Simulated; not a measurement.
# From HSE06 to G0W0: SnF4 (I4/mmm), part 2 of 2

Aim: the quasiparticle gap of SnF4 (I4/mmm), starting from HSE06.

HSE06, then G0W0 on it, plane waves, PAW. Known limits of the many-body steps: finite bands, screening cutoff and k mesh; no spin-orbit coupling in G0W0.

So far. Step 2 (HSE06 levels on the mesh and at listed points): Over mesh and listed points the gap is 5.764 eV, from k = (0.000, 0.000, 0.500) to k = Γ. The least direct gap found is 5.998 eV, at k = Γ. The program's warnings for this run: stress exchange threshold loose; stress scf threshold loose.

In doubt: masses and optical values from hybrid runs of this build are listed as unsure (step 3), which bears on the screening that GW takes from such a start.

## Step 3: One-shot GW

G0W0 replaces the xc potential by a self-energy built once from the orbitals of the start. Levels are corrected in the window of bands that the input names, at points of the mesh.

This step: G0W0 on HSE06, plane waves, PAW.

The input, input.yaml:

```yaml
crystal:
  lattice:
    - [-2.025, 2.025, 3.965]
    - [2.025, -2.025, 3.965]
    - [2.025, 2.025, -3.965]
  atoms:
    - { symbol: Sn, position: [0.0, 0.0, 0.0] }
    - { symbol: F, position: [0.237, 0.237, 0.0] }
    - { symbol: F, position: [0.763, 0.763, 0.0] }
    - { symbol: F, position: [0.5, 0.0, 0.5] }
    - { symbol: F, position: [0.0, 0.5, 0.5] }
kpoints:
  mp_grid: { grid: [6, 6, 6] }
hamiltonian:
  xc: hse06
scf:
  occupations: { method: fixed }
gw:
  n_empty_bands: 417
  ecut_chi: 200.0
  qp_bands: [v2, c2]
  qp_kpoints: band_edges
  screening: { model: contour_deformation }
```

Command:

```bash
> dft run input.yaml --threads 3 --pin off --max-ram 64512MiB --backend cuda --events-out ev --progress --plain --runs-dir out --devices 1 --max-vram 24GiB  # rebuilt from the run's record
```

Numbers of over 12 decimals in the logs are rounded to 6 here.

The log of the run:

```text
GPUs: using 1 of 1 available (devices: 1).
[...]
GPU FFT provider: cuFFT
GPU libraries: cuBLAS 13.8.2, cuFFT 12.4.0, cuSOLVER 12.3.4
Crystal: 5 atoms, lattice volume = 65.036 Å³
Basis set: ecut = 420 eV, 1273 PW (Γ)
Bands: 26, of which v1, the nominal top of the filled ones, is band 21 counted from 1 (20 counted from 0)
Symmetry: 16 space group operations
[...]
k-points: 30 of 216
[...]
GPU buffer pool allocated for 46656 grid points (all kernels)
[...]
SCF iter   1: F=—  HF=-9258.214640 eV  |F-HF|=—  |Δ(HF+E_count)|=         —  Δρ=2.09e-3  dr2=2.72e-3  ethr=1.77e-3  ⟨swp⟩=9.3  Hψ=3620  notcnv=0
[...]
SCF iter   3: F=-9258.218431 eV  HF=-9258.218369 eV  |F-HF|=6.22e-5  |Δ(HF+E_count)|=   1.57e-4  Δρ=6.35e-4  dr2=1.30e-4  ethr=3.07e-7  ⟨swp⟩=2.9  Hψ=3785  notcnv=0
SCF 1 stopped early in 3 iterations: F = -9258.218431 eV  dr2 = 1.30e-4
[...]
GPU FFT provider: cuFFT
GPU libraries: cuBLAS 13.8.2, cuFFT 12.4.0, cuSOLVER 12.3.4
[...]
GPU buffer pool allocated for 46656 grid points (all kernels)
[...]
Frozen-core exchange: fock
SCF iter   1: F=—  HF=-9261.730899 eV  |F-HF|=—  |Δ(HF+E_count)|=         —  Δρ=1.10e-2  dr2=7.72e-2  ethr=3.09e-6  ⟨swp⟩=7.3  Hψ=3906  notcnv=0
[...]
SCF iter   7: F=-9261.722525 eV  HF=-9261.722525 eV  |F-HF|=3.11e-8  |Δ(HF+E_count)|=   6.17e-6  Δρ=3.00e-5  dr2=3.96e-7  ethr=4.70e-8  ⟨swp⟩=3.0  Hψ=2010  notcnv=0
SCF 2 stopped early in 7 iterations: F = -9261.722525 eV  dr2 = 3.96e-7
hybrid outer 1: dexx = +1.785e-2 eV, tail = 6.81e-5 eV
GPU FFT provider: cuFFT
GPU libraries: cuBLAS 13.8.2, cuFFT 12.4.0, cuSOLVER 12.3.4
GPU buffer pool allocated for 46656 grid points (all kernels)
[...]
Frozen-core exchange: fock
SCF iter   1: F=—  HF=-9261.722598 eV  |F-HF|=—  |Δ(HF+E_count)|=         —  Δρ=5.01e-5  dr2=1.07e-6  ethr=8.10e-7  ⟨swp⟩=4.0  Hψ=1900  notcnv=0
[...]
SCF iter   4: F=-9261.722598 eV  HF=-9261.722598 eV  |F-HF|=1.41e-8  |Δ(HF+E_count)|=   2.58e-8  Δρ=7.43e-6  dr2=5.08e-8  ethr=1.75e-10  ⟨swp⟩=2.0  Hψ=1740  notcnv=0
SCF 3 converged in 4 iterations: F = -9261.722598 eV  dr2 = 5.08e-8
[...]
NSCF: frozen V_eff on 30 k-points
Exchange-term sweep: 0 of 30 (spin, k) points
Exchange-term sweep: 2 of 30 (spin, k) points
Exchange-term sweep: 3 of 30 (spin, k) points
Exchange-term sweep: 5 of 30 (spin, k) points
Exchange-term sweep: 6 of 30 (spin, k) points
Exchange-term sweep: 8 of 30 (spin, k) points
Exchange-term sweep: 9 of 30 (spin, k) points
Exchange-term sweep: 11 of 30 (spin, k) points
Exchange-term sweep: 12 of 30 (spin, k) points
Exchange-term sweep: 14 of 30 (spin, k) points
Exchange-term sweep: 15 of 30 (spin, k) points
Exchange-term sweep: 17 of 30 (spin, k) points
Exchange-term sweep: 18 of 30 (spin, k) points
Exchange-term sweep: 20 of 30 (spin, k) points
Exchange-term sweep: 21 of 30 (spin, k) points
Exchange-term sweep: 23 of 30 (spin, k) points
Exchange-term sweep: 24 of 30 (spin, k) points
Exchange-term sweep: 26 of 30 (spin, k) points
Exchange-term sweep: 27 of 30 (spin, k) points
Exchange-term sweep: 29 of 30 (spin, k) points
Exchange-term sweep: 30 of 30 (spin, k) points
G₀W₀ screening: q 1/30
[... further progress lines ...]
[...]
Free energy (F): -9261.722598 eV
Frozen-core exchange: fock
[...]
Internal energy: -9261.722598 eV  (E = F + TS)
E sigma→0 (E₀):  -9261.722598 eV
Fermi energy:    0.968126 eV
[...]
--- Band table (eV; the first three rows and the last of 30) ---
  k-point 0: bands = [... 17 lower, -0.2924, -0.1884, 0.7345, 0.7345, 6.7325, 15.1190]
  k-point 1: bands = [... 17 lower, -0.0734, 0.0033, 0.2987, 0.7413, 7.6083, 15.3251]
  k-point 2: bands = [... 17 lower, 0.0247, 0.1955, 0.6294, 0.7280, 9.6642, 13.3291]
  k-point 29: bands = [... 17 lower, -0.1189, -0.1189, 0.8042, 0.8042, 8.0152, 13.9197]
  guard bands above this table: 3 of the run's 26 bands. The solve was not asked for them (output.publish_guard_bands: true or output.eigenvalues: true publishes all)
--- G₀W₀: contour deformation, 6 samples at zero and on the imaginary axis and 4 off it, 216 q-points, 417 empty bands' worth ---
  eigenvalues of the whole cell's RPA ε∞ on this k-mesh (on a slab, of 1 + 4πα/V) = 2.0448, 2.0448, 2.0679; static W/v taken at q = 0 is 0.487363
  bands read: the sum over 438 bands ends inside a degenerate multiplet in 1 slot, whose members it reads at an even weight; the widest, k=0: bands 438 to 439 (counted from 1) at 1/2 each
  gw.qp_kpoints: band_edges: 29 of 30 stored k-points solved, in 1 pass; an edge of the gap read off the rows below is read off those points alone
    valence top: of the k-points left out ik 11 came nearest to being solved in a further pass, in band 21 (counted from 1, as in the quasiparticle table): it holds the edge there only if its correction is more favourable than any solved in that band by at least 0.518 eV; those differ by 0.041 eV
    conduction bottom: of the k-points left out ik 11 came nearest to being solved in a further pass, in band 22 (counted from 1, as in the quasiparticle table): it holds the edge there only if its correction is more favourable than any solved in that band by at least 2.897 eV; those differ by 0.441 eV
    ik  band        ε_KS         Σx   Σc(E_QP)       V_xc       Z   E_QP_lin       E_QP  E_QP is
     0    20      0.7345   -32.1731     5.0779   -25.9523  0.8053    -0.4210    -0.4083  root
     0    21      0.7345   -32.1731     5.0779   -25.9523  0.8053    -0.4210    -0.4083  root
     0    22      6.7325   -13.7112    -3.0802   -17.9710  0.8774     7.9165     7.9120  root
     0    23     15.1190    -6.0726    -3.4963   -10.4714  0.8895    16.0258    16.0215  root
     1    20      0.2987   -31.3318     4.9976   -25.1365  0.8048    -0.9137    -0.8990  root
     1    21      0.7413   -32.1944     5.0794   -25.9714  0.8053    -0.4151    -0.4024  root
     1    22      7.6083   -13.9533    -3.1981   -18.4069  0.8743     8.8696     8.8639  root
     1    23     15.3251    -8.8894    -3.7539   -13.8258  0.8676    16.5155    16.5077  root
     2    20      0.6294   -32.0421     5.1061   -25.7498  0.8048    -0.5708    -0.5567  root
     2    21      0.7280   -32.1735     5.0816   -25.9413  0.8050    -0.4355    -0.4225  root
     2    22      9.6642   -13.9674    -3.5694   -18.9323  0.8671    11.0691    11.0597  root
     2    23     13.3291    -9.2019    -3.9164   -14.2853  0.8776    14.5039    14.4961  root
     3    20      0.6842   -32.0379     5.0871   -25.7873  0.8044    -0.4929    -0.4794  root
     3    21      0.9681   -32.5888     5.1206   -26.3287  0.8058    -0.1838    -0.1714  root
     3    22     11.6058   -15.3734    -4.0372   -21.0312  0.8490    13.2461    13.2264  root
     3    23     12.2757    -8.5376    -3.8611   -13.4760  0.8848    13.3586    13.3530  root
     4    20      0.5959   -31.8902     5.0424   -25.6854  0.8054    -0.5798    -0.5665  root
     4    21      0.6723   -32.0949     5.0788   -25.8634  0.8051    -0.4934    -0.4804  root
     4    22      7.2768   -14.0496    -3.1390   -18.4250  0.8749     8.5185     8.5132  root
     4    23     15.0421    -7.8983    -3.6261   -12.6056  0.8764    16.1304    16.1233  root
     5    20      0.3551   -31.7600     5.0997   -25.4474  0.8047    -0.8730    -0.8579  root
     5    21      0.6715   -32.1022     5.0834   -25.8616  0.8050    -0.4989    -0.4857  root
     5    22      8.7754   -14.2142    -3.4002   -18.9685  0.8696    10.1373    10.1295  root
     5    23     13.9645   -10.3455    -3.9042   -15.5255  0.8674    15.2519    15.2403  root
     6    20      0.6799   -32.1106     5.0648   -25.8871  0.8051    -0.4919    -0.4787  root
     6    21      0.8612   -32.4214     5.1126   -26.1560  0.8056    -0.3045    -0.2916  root
     6    22     10.6443   -14.3643    -3.8128   -19.6666  0.8604    12.1465    12.1338  root
     6    23     12.6434    -9.3049    -3.8051   -14.2523  0.8801    13.7926    13.7857  root
     7    20      0.4434   -31.8209     5.0472   -25.5884  0.8062    -0.7557    -0.7418  root
     7    21      0.5043   -31.8955     5.0852   -25.6299  0.8046    -0.6900    -0.6760  root
     7    22      8.6069   -14.5904    -3.3693   -19.3276  0.8688     9.9826     9.9747  root
     7    23     13.9484   -10.4219    -3.7552   -15.4510  0.8668    15.2342    15.2223  root
     8    20      0.5061   -31.9003     5.0914   -25.6187  0.8044    -0.6985    -0.6841  root
     8    21      0.6385   -32.1274     5.0972   -25.8569  0.8057    -0.5483    -0.5348  root
     8    22      9.8652   -14.9975    -3.6559   -20.1403  0.8617    11.3635    11.3521  root
     8    23     12.8602    -9.9452    -3.6687   -14.8049  0.8761    14.0594    14.0511  root
     9    20      0.5868   -32.0379     5.0432   -25.8261  0.8055    -0.5952    -0.5817  root
     9    21      0.8895   -32.4654     5.1131   -26.2055  0.8056    -0.2699    -0.2572  root
     9    22      9.9745   -14.1172    -3.7240   -19.2777  0.8649    11.4216    11.4111  root
     9    23     13.7332   -10.0599    -3.9014   -15.2029  0.8715    14.9846    14.9748  root
[...]
27    20      0.5171   -31.9094     5.1078   -25.5999  0.8041    -0.6993    -0.6845  root
    27    21      0.7299   -32.3589     5.1076   -26.0919  0.8066    -0.4424    -0.4295  root
    27    22      9.1553   -15.3025    -3.5689   -20.3352  0.8639    10.6290    10.6192  root
    27    23     13.8637    -9.9822    -3.6766   -14.8780  0.8705    15.0929    15.0830  root
    28    20      0.6217   -32.1482     5.1016   -25.8690  0.8057    -0.5696    -0.5559  root
    28    21      0.8451   -32.4047     5.1137   -26.1340  0.8053    -0.3250    -0.3119  root
    28    22      8.6051   -15.2960    -3.4650   -20.1815  0.8663    10.0341    10.0256  root
    28    23     14.2049    -8.4158    -3.4731   -13.0412  0.8748    15.3665    15.3573  root
    29    20      0.8042   -32.3449     5.1113   -26.0706  0.8051    -0.3721    -0.3588  root
    29    21      0.8042   -32.3449     5.1113   -26.0706  0.8051    -0.3721    -0.3588  root
    29    22      8.0152   -15.7668    -3.3022   -20.4617  0.8670     9.4153     9.4080  root
    29    23     13.9197    -8.4393    -3.3620   -12.9368  0.8766    15.0641    15.0551  root
```

Elapsed: 1.7 min, on 1 × NVIDIA H100 80GB HBM3 (shared by 3 runs) with 3 threads of AMD EPYC 7R13 (Zen 3), shared host; peak memory 3.1 GiB.

This step gave:

| Quantity | Value |
| --- | --- |
| bands summed | 438 |
| RPA ε∞ on this mesh (eigenvalues) | 2.045, 2.045, 2.068 |
| plane waves in the screening matrix | 429 |
| q-points in the mesh | 216 |
| G0W0 gap over the corrected points | 8.083 eV |
| k of the valence top | 0, 0, -0.5 |
| k of the conduction bottom | 0, 0, 0 |
| starting gap on the mesh | 5.764 eV |
| Z at the valence top | 0.8058 |
| Z at the conduction bottom | 0.8774 |
| least direct G0W0 gap over the corrected points | 8.320 eV |

Over 29 of 30 irreducible mesh points the G0W0 gap is 8.083 eV, from k = (0.000, 0.000, -0.500) to k = Γ. The HSE06 gap of this run on the mesh is 5.764 eV. The two states that bound the G0W0 gap lie that far apart at the start, so the correction of the gap is 8.083 − 5.764 = +2.319 eV.

Labels follow the order of the start: v1 is the top filled band, c1 the lowest empty one; levels that stay degenerate share a row, the window can cut a multiplet, doubted levels are not marked in this list, bands outside the window were not corrected, and the list may be a part of the corrected levels. The levels before and after the correction (eV, zero at the valence-band top of each column):

|  | conduction bottom | valence top |
| --- | --- | --- |
| HSE06 | 5.76 | 0.00 |
| G0W0 | 8.08 | 0.00 |

|  | level | occupation | energy (eV) |
| --- | --- | --- | --- |
| HSE06 | Γ v2-v1 | 2 | -0.234 |
| HSE06 | Γ c1 | 0 | 5.764 |
| HSE06 | Γ c2 | 0 | 14.151 |
| HSE06 | (0 0 -0.5) v2 | 2 | -0.284 |
| HSE06 | (0 0 -0.5) v1 | 2 | 0.000 |
| HSE06 | (0 0 -0.5) c1 | 0 | 10.638 |
| HSE06 | (0 0 -0.5) c2 | 0 | 11.308 |
| G0W0 | Γ v2-v1 | 2 | -0.237 |
| G0W0 | Γ c1 | 0 | 8.083 |
| G0W0 | Γ c2 | 0 | 16.193 |
| G0W0 | (0 0 -0.5) v2 | 2 | -0.308 |
| G0W0 | (0 0 -0.5) v1 | 2 | 0.000 |
| G0W0 | (0 0 -0.5) c1 | 0 | 13.398 |
| G0W0 | (0 0 -0.5) c2 | 0 | 13.524 |

The parts of the quasiparticle energy for the two states that bound the G0W0 gap, in eV on the run's own scale (QP = start + Σx + Σc − Vxc, with Σc at the quasiparticle energy):

| edge | k | band | start | Σx | Σc | Vxc | Z | QP |
| --- | --- | --- | --- | --- | --- | --- | --- | --- |
| valence top | (0.000, 0.000, -0.500) | 21 | 0.968 | −32.589 | 5.121 | −26.329 | 0.806 | −0.171 |
| conduction bottom | Γ | 22 | 6.732 | −13.711 | −3.080 | −17.971 | 0.877 | 7.912 |

For a hybrid start, Vxc holds its share of exact exchange.

## Step 4: The runs together

Each gap is the least one over the points named; times are wall times on shared hosts, not benchmarks. A G0W0 time includes the run's own self-consistent start. Runs with listed points see these and the mesh alone, so an edge that moves elsewhere is missed. Symmetry makes (0.000, 0.000, 0.500) and (0.000, 0.000, -0.500) one point.

| level | mesh | files, cutoff | bands summed, screening | points | gap (eV) | valence top | conduction bottom | least direct gap (eV) | time |
| --- | --- | --- | --- | --- | --- | --- | --- | --- | --- |
| HSE06 | 6×6×6 | soft_2 PAW, 420 eV | - | mesh and listed points | 5.764 | (0.000, 0.000, 0.500) | Γ | 5.998 | 32 s |
| G0W0@HSE06 | 6×6×6 | soft_2 PAW, 420 eV | 438, 200 eV | 29 of 30 irreducible mesh points | 8.083 | (0.000, 0.000, -0.500) | Γ | 8.320 | 1.7 min |

## Step 5: Summary of results

```
HSE06 gap over mesh and listed points                : 5.764 eV, from k = (0.000, 0.000, 0.500) to k = Γ
G0W0@HSE06 gap over 29 of 30 irreducible mesh points : 8.083 eV, from k = (0.000, 0.000, -0.500) to k = Γ
GW settings                                          : 6×6×6 mesh, 417 empty bands, screening to 200 eV
known limits                                         : finite bands, screening cutoff and k mesh; no spin-orbit coupling in G0W0
```

**Reading.** Over 29 of 30 irreducible mesh points the G0W0 gap is 8.083 eV, from k = (0.000, 0.000, -0.500) to k = Γ. The HSE06 gap of this run on the mesh is 5.764 eV. The two states that bound the G0W0 gap lie that far apart at the start, so the correction of the gap is 8.083 − 5.764 = +2.319 eV. The valence state moves by −0.171 − 0.968 = −1.139 eV and the conduction state by 7.912 − 6.732 = +1.180 eV, on the run's own scale; how far single levels stand from their limit in bands is not shown. Both edges that HSE06 shows over mesh and listed points lie at k points where levels were corrected. Levels at other points were not corrected, so a lower G0W0 gap elsewhere in the zone is not ruled out. No second run with other bands and screening cutoff is shown, so the distance to the basis limit is not known. On another start, G0W0@PBE runs of this series (6×6×6 mesh, soft_2 PAW; not shown as steps) give 6.907 eV with 168 bands and 100 eV and 6.916 eV with 438 bands and 200 eV. G0W0 on other starts in this series, not shown as steps and not all at these settings: 6.916 eV on PBE (6×6×6, soft_2 PAW, 438 bands, 200 eV) and 8.321 eV on PBE0 (6×6×6, soft_2 PAW, 438 bands, 200 eV). Two runs of this series at another level, not shown as steps, test spin-orbit coupling. PBE+SOC against PBE: 3.565 − 3.561 = +0.004 eV, with the same mesh, set of files (read in its fully relativistic form for the spin-orbit run) and cutoff, and both edges at the same k points. The spin-orbit run sees mesh and listed points alone, so its gap is an upper bound: the coupling can move an edge off these points, and the change over the zone, its sign included where it is small, is not known. What spin-orbit coupling does to the G0W0 levels was not computed, so no sum with the G0W0 gap is formed. The G0W0 runs are scalar-relativistic. No pair of G0W0 runs that differ in the mesh alone is shown (6×6×6 is a supercell whose nearest images lie 24 Å apart), so the error from the mesh is not known here. G0W0 is shown with one set of atomic data (soft_2 PAW), so the error from the files is not known here.

[Paths, hosts, dates, memory and timing lines, banners, echoed tables and standing remarks are left out of the program output.]

[Logs are printed without paths, hosts, clocks, repeated set-up lines and the standing remarks that a program may print on its own settings, such as how far it seeks lower states.]

[Runs of the session that timed out or met a known fault of the program may be left out.]

[Cells called generated may have been cut or substituted from an entry of the Crystallography Open Database or the Materials Project.]

[Hosts, paths, dates, database ids (printed as entryN), source tags and the programs' standing remarks are cut or masked in the printed files.]

[Where an RPA ε∞ is given, it is that of the G0W0 mesh and is not shown converged in it. Names of k-points follow the symmetry that the program found, which can be lower than the space group named. Band edges on a path are those of the sampled points; other points can move an edge, and change direct to indirect where valleys lie close.]

[Hybrid gaps are those of their k-mesh and are not shown converged in it.]
